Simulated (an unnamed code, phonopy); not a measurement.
# RbH (Fm-3m): phonons against volume, part 3 of 3

Which modes of RbH drive its thermal expansion?

unnamed code; DFT LDA, scalar-relativistic, plane waves, PAW.

So far. Step 9 (A cell at another volume, V/V0 0.985): The run ends at a pressure of 0.23 GPa. Step 10 (Lattice dynamics at this volume, V/V0 0.985): No mode is imaginary beyond numerical noise at the solved wavevectors. The highest zone-centre mode (no LO–TO term) moved by +2.7 % for a volume change of -1.5 %.

The database entry behind the starting cell differs from later determinations by our own check (0.1 to 0.3 % short, probably kX units), so it need not match the best structure at ambient conditions.

### 11. Single point at a scaled cell, V/V0 1.03

Symmetry fixes every atom, so a single point at the scaled cell gives the energy and pressure of this member.

The cell differs from the one that the last finished run ended in (a 4.071 → 4.132 Å, b 4.071 → 4.132 Å, c 4.071 → 4.132 Å).

File input.yaml:

```yaml
crystal:
  lattice:
    - [0.0, 2.9218419936, 2.9218419936]
    - [2.9218419936, 0.0, 2.9218419936]
    - [2.9218419936, 2.9218419936, 0.0]
  atoms:
    - { symbol: Rb, position: [0.0, 0.0, 0.0] }
    - { symbol: H, position: [0.5, 0.5, 0.5] }
kpoints:
  mp_grid: { grid: [8, 8, 8] }
hamiltonian:
  xc: lda
scf:
  occupations: { method: fixed }
output:
  forces: true
  stress: true
  eigenvalues: true
```

On the command line:

```console
dft run input.yaml --threads 2 --pin off --max-ram 5120MiB --backend cpu --events-out ev --progress --plain --runs-dir out
```

Numbers of over 12 decimals in the logs are rounded to 6 here.

Output:

```text
[...]
Crystal: 2 atoms, lattice volume = 49.888 Å³
Basis set: ecut = 420 eV, 941 PW (Γ)
Bands: 9, of which v1, the nominal top of the filled ones, is band 5 counted from 1 (4 counted from 0)
Symmetry: 48 space group operations
[...]
k-points: 29 of 512
[...]
Free energy (F): -3186.783126 eV
[...]
Internal energy: -3186.783126 eV  (E = F + TS)
E sigma→0 (E₀):  -3186.783126 eV
Fermi energy:    2.652308 eV
[...]
--- Stress (GPa, compression-positive) ---
       -0.411782      -0.000000       0.000000
       -0.000000      -0.411782      -0.000000
        0.000000      -0.000000      -0.411782
  P = ⅓ Tr σ = -0.4118 GPa (-4.118 kbar)
--- Band table (eV; the first three rows and the last of 29) ---
[...]
[key lines of the parts left out:]
SCF converged after 6 iterations
```

Wall time 1.1 s (2 threads of Arm Neoverse V2, shared host); peak memory 0.26 GiB; 0.92 s of CPU time.

The run ends at a pressure of -0.41 GPa.

### 12. Phonons, V/V0 1.03

Phonons at this volume give one point of F(V, T); meshes stay fixed along the series.

input.yaml, the sections that differ from step 11:

```yaml
output:
  eigenvalues: true
phonons:
  method: dfpt
  dielectric: true
  rigid_motions: translations
  qmesh: [4, 4, 4]
  temperatures: { t_max: 1000, t_step: 50 }
  qpath:
    path:
      - [[0.0, 0.0, 0.0], [0.5, 0.0, 0.5], [0.625, 0.25, 0.625]]
      - [[0.375, 0.375, 0.75], [0.0, 0.0, 0.0], [0.5, 0.5, 0.5], [0.5, 0.25, 0.75], [0.5, 0.0, 0.5]]
    npoints: 10
# crystal, kpoints, hamiltonian, scf: as in step 11
```

Output:

```text
[...]
Crystal: 2 atoms, lattice volume = 49.888 Å³
Basis set: ecut = 420 eV, 941 PW (Γ), exchange–correlation on 60×60×60 points (8 copies of the dense FFT grid, shifted against one another)
Bands: 9, of which v1, the nominal top of the filled ones, is band 5 counted from 1 (4 counted from 0)
Symmetry: 48 space group operations
k-points: 59 of 512 (irreducible under 8 space group operations, time reversal used)
[...]
optical modes at Γ + LO–TO along q̂ = [0.0000, 1.0000, 0.0000]:
      ω (cm⁻¹)  modes    IR ((D/Å)²/amu)
        456.79      2            49.4181
        741.17      1            24.7091
  optical modes at Γ + LO–TO along q̂ = [0.0000, 0.0000, 1.0000]:
      ω (cm⁻¹)  modes    IR ((D/Å)²/amu)
        456.79      2            49.4181
        741.17      1            24.7091
--- Phonons (arbitrary-q DFPT): 8 irreducible q on the 4×4×4 mesh ---
[...]
interpolated dispersion: 63 rows × 6 modes
[...]
[key lines of the parts left out:]
SCF converged after 7 iterations
Free energy (F): -3186.783126 eV
Fermi energy:    2.652327 eV
```

Elapsed: 2.1 min, on 2 threads; peak memory 0.71 GiB; 2.9 min of CPU time.

No mode is imaginary beyond numerical noise at the solved wavevectors. The highest zone-centre mode (no LO–TO term) moved by -5.2 % for a volume change of +3.0 %.

### 13. Single point at a scaled cell, V/V0 0.97

Symmetry fixes every atom, so a single point at the scaled cell gives the energy and pressure of this member.

The cell differs from the one that the last finished run ended in (a 4.132 → 4.050 Å, b 4.132 → 4.050 Å, c 4.132 → 4.050 Å).

input.yaml, the sections that differ from step 12:

```yaml
crystal:
  lattice:
    - [0.0, 2.8639684526, 2.8639684526]
    - [2.8639684526, 0.0, 2.8639684526]
    - [2.8639684526, 2.8639684526, 0.0]
  atoms:
    - { symbol: Rb, position: [0.0, 0.0, 0.0] }
    - { symbol: H, position: [0.5, 0.5, 0.5] }
output:
  forces: true
  stress: true
  eigenvalues: true
  write_density: true
  write_potential: true
  elf: true
  volumetric_format: npy
# kpoints, hamiltonian, scf: as in step 12
# phonons: removed
```

Output:

```text
[...]
Crystal: 2 atoms, lattice volume = 46.982 Å³
Basis set: ecut = 420 eV, 941 PW (Γ)
Bands: 9, of which v1, the nominal top of the filled ones, is band 5 counted from 1 (4 counted from 0)
Symmetry: 48 space group operations
[...]
k-points: 29 of 512
[...]
Free energy (F): -3186.782935 eV
[...]
Internal energy: -3186.782935 eV  (E = F + TS)
E sigma→0 (E₀):  -3186.782935 eV
Fermi energy:    3.140705 eV
[...]
--- Stress (GPa, compression-positive) ---
        0.475189       0.000000       0.000000
        0.000000       0.475189      -0.000000
       -0.000000      -0.000000       0.475189
  P = ⅓ Tr σ = 0.4752 GPa (4.752 kbar)
--- Band table (eV; the first three rows and the last of 29) ---
[...]
[key lines of the parts left out:]
SCF converged after 6 iterations
```

It took 1.3 s on 2 threads; peak memory 0.25 GiB; 1.2 s of CPU time.

The run ends at a pressure of 0.48 GPa.

### 14. Phonons, V/V0 0.97

The same q-mesh and k-mesh are kept at every volume, so that much of their error can cancel in the differences.

input.yaml, the sections that differ from step 13:

```yaml
output:
  eigenvalues: true
phonons:
  method: dfpt
  dielectric: true
  rigid_motions: translations
  qmesh: [4, 4, 4]
  temperatures: { t_max: 1000, t_step: 50 }
  qpath:
    path:
      - [[0.0, 0.0, 0.0], [0.5, 0.0, 0.5], [0.625, 0.25, 0.625]]
      - [[0.375, 0.375, 0.75], [0.0, 0.0, 0.0], [0.5, 0.5, 0.5], [0.5, 0.25, 0.75], [0.5, 0.0, 0.5]]
    npoints: 10
# crystal, kpoints, hamiltonian, scf: as in step 13
```

Output:

```text
[...]
Crystal: 2 atoms, lattice volume = 46.982 Å³
Basis set: ecut = 420 eV, 941 PW (Γ), exchange–correlation on 60×60×60 points (8 copies of the dense FFT grid, shifted against one another)
Bands: 9, of which v1, the nominal top of the filled ones, is band 5 counted from 1 (4 counted from 0)
Symmetry: 48 space group operations
k-points: 59 of 512 (irreducible under 8 space group operations, time reversal used)
[...]
optical modes at Γ + LO–TO along q̂ = [0.0000, 1.0000, 0.0000]:
      ω (cm⁻¹)  modes    IR ((D/Å)²/amu)
        508.08      2            49.1782
        780.59      1            24.5891
  optical modes at Γ + LO–TO along q̂ = [0.0000, 0.0000, 1.0000]:
      ω (cm⁻¹)  modes    IR ((D/Å)²/amu)
        508.08      2            49.1782
        780.59      1            24.5891
--- Phonons (arbitrary-q DFPT): 8 irreducible q on the 4×4×4 mesh ---
[...]
interpolated dispersion: 63 rows × 6 modes
[...]
[key lines of the parts left out:]
SCF converged after 7 iterations
Free energy (F): -3186.782935 eV
Fermi energy:    3.140730 eV
```

It took 1.9 min on 2 threads; peak memory 0.67 GiB; 2.8 min of CPU time.

LO-TO term included. Phonon branches along the path, in cm⁻¹:

| point | branch 1 | branch 2 | branch 3 | branch 4 | branch 5 | branch 6 |
| --- | --- | --- | --- | --- | --- | --- |
| Γ | 0 | 0 | 0 | 508 | 508 | 781 |
| halfway | 38 | 38 | 82 | 537 | 537 | 733 |
| X | 50 | 50 | 94 | 549 | 549 | 627 |
| halfway | 53 | 60 | 92 | 554 | 581 | 624 |
| U | 58 | 76 | 85 | 567 | 612 | 647 |
| jump to K | 58 | 76 | 85 | 567 | 612 | 647 |
| halfway | 48 | 54 | 77 | 555 | 562 | 762 |
| Γ | 0 | 0 | 0 | 508 | 508 | 781 |
| halfway | 45 | 45 | 68 | 549 | 549 | 781 |
| L | 60 | 60 | 98 | 584 | 584 | 780 |
| halfway | 61 | 71 | 90 | 581 | 589 | 724 |
| W | 69 | 78 | 78 | 596 | 596 | 637 |
| halfway | 60 | 61 | 90 | 566 | 596 | 620 |
| X | 50 | 50 | 94 | 549 | 549 | 627 |

The phonon branches as a text plot (rows in cm⁻¹):

```
    765 |******                **********************
    732 |      *             **                      **
    700 |       *          **                          *
    667 |        ***                                    *
    635 |           *******                              **** ***
    602 |               *****                        *********
    569 |             ***********            ************   ****
    537 |   ***********          ***      ***                  **
    504 |***                        ******
    472 |
    439 |
    407 |
    374 |
    342 |
    309 |
    277 |
    244 |
    212 |
    179 |
    146 |
    114 |
     81 |    *********************          *********************
     49 |  **  **********************     ***************    ****
     16 |******                   *********
         Γ           X  U|K            Γ         L        W     X
```

No mode is imaginary beyond numerical noise at the solved wavevectors. The highest zone-centre mode (no LO–TO term) moved by +5.4 % for a volume change of -3.0 %.

### 15. A cell at another volume, V/V0 1.05

Symmetry fixes every atom, so a single point at the scaled cell gives the energy and pressure of this member.

The cell differs from the one that the last finished run ended in (a 4.050 → 4.159 Å, b 4.050 → 4.159 Å, c 4.050 → 4.159 Å).

input.yaml, the sections that differ from step 14:

```yaml
crystal:
  lattice:
    - [0.0, 2.9406324907, 2.9406324907]
    - [2.9406324907, 0.0, 2.9406324907]
    - [2.9406324907, 2.9406324907, 0.0]
  atoms:
    - { symbol: Rb, position: [0.0, 0.0, 0.0] }
    - { symbol: H, position: [0.5, 0.5, 0.5] }
output:
  forces: true
  stress: true
  eigenvalues: true
# kpoints, hamiltonian, scf: as in step 14
# phonons: removed
```

Output:

```text
[...]
Crystal: 2 atoms, lattice volume = 50.857 Å³
Basis set: ecut = 420 eV, 965 PW (Γ)
Bands: 9, of which v1, the nominal top of the filled ones, is band 5 counted from 1 (4 counted from 0)
Symmetry: 48 space group operations
[...]
k-points: 29 of 512
[...]
Free energy (F): -3186.779901 eV
[...]
Internal energy: -3186.779901 eV  (E = F + TS)
E sigma→0 (E₀):  -3186.779901 eV
Fermi energy:    2.504335 eV
[...]
--- Stress (GPa, compression-positive) ---
       -0.654897      -0.000000      -0.000000
        0.000000      -0.654897      -0.000000
       -0.000000       0.000000      -0.654897
  P = ⅓ Tr σ = -0.6549 GPa (-6.549 kbar)
--- Band table (eV; the first three rows and the last of 29) ---
[...]
[key lines of the parts left out:]
SCF converged after 6 iterations
```

It took 0.96 s on 2 threads; peak memory 0.25 GiB.

The run ends at a pressure of -0.65 GPa.

### 16. Phonons, V/V0 1.05

Phonons at this volume give one point of F(V, T); meshes stay fixed along the series.

input.yaml, the sections that differ from step 15:

```yaml
output:
  eigenvalues: true
phonons:
  method: dfpt
  dielectric: true
  rigid_motions: translations
  qmesh: [4, 4, 4]
  temperatures: { t_max: 1000, t_step: 50 }
  qpath:
    path:
      - [[0.0, 0.0, 0.0], [0.5, 0.0, 0.5], [0.625, 0.25, 0.625]]
      - [[0.375, 0.375, 0.75], [0.0, 0.0, 0.0], [0.5, 0.5, 0.5], [0.5, 0.25, 0.75], [0.5, 0.0, 0.5]]
    npoints: 10
# crystal, kpoints, hamiltonian, scf: as in step 15
```

Output:

```text
[...]
Crystal: 2 atoms, lattice volume = 50.857 Å³
Basis set: ecut = 420 eV, 965 PW (Γ), exchange–correlation on 60×60×60 points (8 copies of the dense FFT grid, shifted against one another)
Bands: 9, of which v1, the nominal top of the filled ones, is band 5 counted from 1 (4 counted from 0)
Symmetry: 48 space group operations
k-points: 59 of 512 (irreducible under 8 space group operations, time reversal used)
[...]
optical modes at Γ + LO–TO along q̂ = [0.0000, 1.0000, 0.0000]:
      ω (cm⁻¹)  modes    IR ((D/Å)²/amu)
        440.50      2            49.5272
        728.99      1            24.7636
  optical modes at Γ + LO–TO along q̂ = [0.0000, 0.0000, 1.0000]:
      ω (cm⁻¹)  modes    IR ((D/Å)²/amu)
        440.50      2            49.5272
        728.99      1            24.7636
--- Phonons (arbitrary-q DFPT): 8 irreducible q on the 4×4×4 mesh ---
[...]
interpolated dispersion: 63 rows × 6 modes
[...]
[key lines of the parts left out:]
SCF converged after 7 iterations
Free energy (F): -3186.779901 eV
Fermi energy:    2.504351 eV
```

It took 1.9 min on 2 threads; peak memory 0.71 GiB.

No mode is imaginary beyond numerical noise at the solved wavevectors. The highest zone-centre mode (no LO–TO term) moved by -8.6 % for a volume change of +5.0 %.

### 17. Mode Grüneisen parameters

This step: DFT LDA, scalar-relativistic, plane waves, PAW (phonopy 4.10.0).

Numbers from this step:

* share of modes with a negative Grüneisen parameter: 0.04

Mean Grüneisen, by row:

| T (K) | heat-capacity-weighted mean | root mean square |
| --- | --- | --- |
| 50 | 0.768 | 0.931 |
| 100 | 0.788 | 0.939 |
| 200 | 0.906 | 1.046 |
| 300 | 0.976 | 1.102 |
| 500 | 1.019 | 1.134 |
| 800 | 1.035 | 1.144 |

Mean mode Grueneisen parameter against wavenumber:

| wavenumber (cm⁻¹) | mean mode Grueneisen parameter |
| --- | --- |
| 13 | 0.274 |
| 38 | 0.52 |
| 89 | 0.81 |
| 114 | - |
| 165 | - |
| 190 | - |
| 216 | - |
| 266 | - |
| 292 | - |
| 317 | - |
| 368 | - |
| 393 | - |
| 444 | - |
| 469 | - |
| 495 | 1.71 |
| 545 | 1.5 |
| 571 | 1.33 |
| 596 | 1.09 |
| 647 | 1.06 |
| 672 | 1.01 |
| 723 | 0.94 |
| 748 | 0.906 |

Volume series, by row:

| V/V0 | V (Å³/atom) | pressure (GPa) | E - E0 (meV/atom) | gap (eV) | zero-point energy (meV/atom) | lowest on the path (cm⁻¹) | highest at Gamma without the LO-TO term (cm⁻¹) |
| --- | --- | --- | --- | --- | --- | --- | --- |
| 0.97 | 23.49 | 0.475 | 1.054 | 2.389 | 63.73 | 0 | 508.1 |
| 0.985 | 23.85 | 0.229 | 0.261 | 2.408 | 62.55 | 0 | 494.9 |
| 1 | 24.22 | 0 | 0 | 2.426 | 61.4 | 0 | 482 |
| 1.015 | 24.58 | -0.213 | 0.246 | 2.442 | 60.28 | 0 | 469.3 |
| 1.03 | 24.94 | -0.412 | 0.959 | 2.457 | 59.18 | 0 | 456.8 |
| 1.05 | 25.43 | -0.655 | 2.571 | 2.476 | 57.75 | 0 | 440.5 |

The optical frequency at Gamma without the LO-TO term, mode 4 by V/V0:

| V/V0 | optical frequency at Gamma without the LO-TO term, mode 4 (cm⁻¹) |
| --- | --- |
| 0.9700 | 508 |
| 0.9850 | 495 |
| 1.0000 | 482 |
| 1.0150 | 469 |
| 1.0300 | 457 |
| 1.0500 | 440 |

Grüneisen at points, by row:

| point | branch | frequency (cm⁻¹) | mode Grüneisen parameter |
| --- | --- | --- | --- |
| Γ | 4 | 482 | 1.77 |
| Γ | 6 | 760.3 | 0.86 |
| X | 1 | 51.1 | -0.68 |
| X | 3 | 92.2 | 0.68 |
| X | 4 | 526.1 | 1.41 |
| X | 6 | 609.4 | 0.95 |
| U | 1 | 56.9 | 0.59 |
| U | 2 | 74.3 | 0.72 |
| U | 3 | 84.3 | 0.52 |
| U | 4 | 542.5 | 1.49 |
| U | 5 | 592.9 | 1.07 |
| U | 6 | 624.2 | 1.17 |
| K | 1 | 56.9 | 0.59 |
| K | 2 | 74.3 | 0.72 |
| K | 3 | 84.3 | 0.52 |
| K | 4 | 542.5 | 1.49 |
| K | 5 | 592.9 | 1.07 |
| K | 6 | 624.2 | 1.17 |
| L | 1 | 57.1 | 1.52 |
| L | 3 | 95.4 | 0.73 |
| L | 4 | 556.3 | 1.6 |
| L | 6 | 759 | 0.9 |
| W | 1 | 66.6 | 1.19 |
| W | 2 | 77.1 | 0.34 |
| W | 4 | 575.1 | 1.16 |
| W | 6 | 612.4 | 1.31 |

### 18. Quasi-harmonic fit by phonopy

The energy (each curve on its own zero) by volume; values in meV/atom:

| volume (Å³/atom) | static | F at 0 K | F at 300 K | F at 600 K |
| --- | --- | --- | --- | --- |
| 23.491 | 1.05 | 3.97 | 5.31 | 7.89 |
| 23.854 | 0.26 | 1.99 | 2.84 | 4.44 |
| 24.218 | 0 | 0.59 | 0.92 | 1.52 |
| 24.581 | 0.25 | -0.29 | -0.5 | -0.92 |
| 24.944 | 0.96 | -0.67 | -1.44 | -2.91 |
| 25.429 | 2.57 | -0.49 | -2.04 | -4.94 |

### 19. Outcome

* mean mode Grüneisen parameter at 300 K: 0.976

In words: The free-energy minimum reaches the edge of the computed volumes already at low temperature, so no expansion is given. The heat-capacity-weighted Grüneisen parameter goes from 0.768 at 50 K to 1.03 at 800 K; 4 % of the modes stiffen on expansion. Weighting γ by the density of states and each mode's heat capacity at 300 K, modes below 260 cm⁻¹ give about 51 % of the sum of γC that drives the expansion, those up to 510 cm⁻¹ 3 % and the rest 46 %. Among the labelled points γ is largest for branch 4 at Γ (482 cm⁻¹, 1.8) and most negative for branch 1 at X (51.1 cm⁻¹, -0.68). The PAW files were made for PBE and are used here under another functional, for which the program regenerates the frozen cores.

[Logs are printed without paths, hosts, clocks, repeated set-up lines and the standing remarks that a program may print on its own settings, such as how far it seeks lower states.]

[Hosts, paths, dates, database ids (printed as entryN), source tags and the programs' standing remarks are cut or masked in the printed files.]

[A step with changed settings may run another functional than the one named; its input shows which.]

[Of the runs on displaced cells, only some may be shown.]
